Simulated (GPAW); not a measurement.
Two runs on PbIF.

The cell holds 6 atoms: 2 Pb, 2 I and 2 F. Its edges and angles: a = 4.237 Å, b = 4.237 Å, c = 16.900 Å, α = 90.0°, β = 90.0°, γ = 90.0°. It derives from PbIF. Vacuum lies along c.

```xyz
6
Lattice="4.2374 0.0000 0.0000 0.0000 4.2374 0.0000 0.0000 0.0000 16.9000" Properties=species:S:1:pos:R:3
Pb    2.1187    0.0000    9.8925
Pb    0.0000    2.1187    7.0075
I     2.1187    0.0000    5.4841
I     0.0000    2.1187   11.4159
F     0.0000    0.0000    8.4500
F     2.1187    2.1187    8.4500
```

 Spin-orbit coupling is left out unless a run names it.

The first (GPAW, one-shot HSE06 on LDA, PAW, 8×8×1 mesh, static) moved the gap on the mesh from 2.15 eV to 3.13 eV.

**Question.** What gap does the second give (GPAW, G0W0 on LDA, PAW, 8×8×1 mesh, 229 bands, screening to 48 eV, full frequency, Hilbert transform)?

3.71 eV, that is +0.57 eV from the first. The hybrid holds a fixed share of exchange, while G0W0 computes the screening of this system.

These stock PAW sets were not made for GW; the filled d or f shell of I lies in the frozen core, which bears on start and correction.

In the G0W0 run levels were corrected at 2 k points alone, so a gap called «on the mesh» is the least over those, and an edge elsewhere would be missed.

Wall times in the study that this comes from, which may hold more runs than are used here (GPAW, PbIF, 6 atoms, k-mesh 8×8×1, cutoff 600 eV), all on 8 MPI ranks of Arm Neoverse V2, shared host:

| run | level | bands | screening cutoff | frequencies | wall time |
| --- | --- | --- | --- | --- | --- |
| SCF | LDA | – | – | – | 19 s |
| states at fixed density | LDA | 503 | – | – | 13 min |
| G0W0 | LDA | 229 | 48 eV | full frequency | 8.8 min |
| hybrid levels | HSE06 on LDA | – | – | – | 6.8 s |

Each time is that of one step. Some steps read the files of earlier runs, which need not all be listed here.

[Paths, hosts, dates, memory and timing lines, banners, echoed tables and standing remarks are left out of the program output.]

[Logs are printed without paths, hosts, clocks, repeated set-up lines and the standing remarks that a program may print on its own settings, such as how far it seeks lower states.]

[Runs of the session that timed out or met a known fault of the program may be left out.]

[Hosts, paths, dates, database ids (printed as entryN), source tags and the programs' standing remarks are cut or masked in the printed files.]
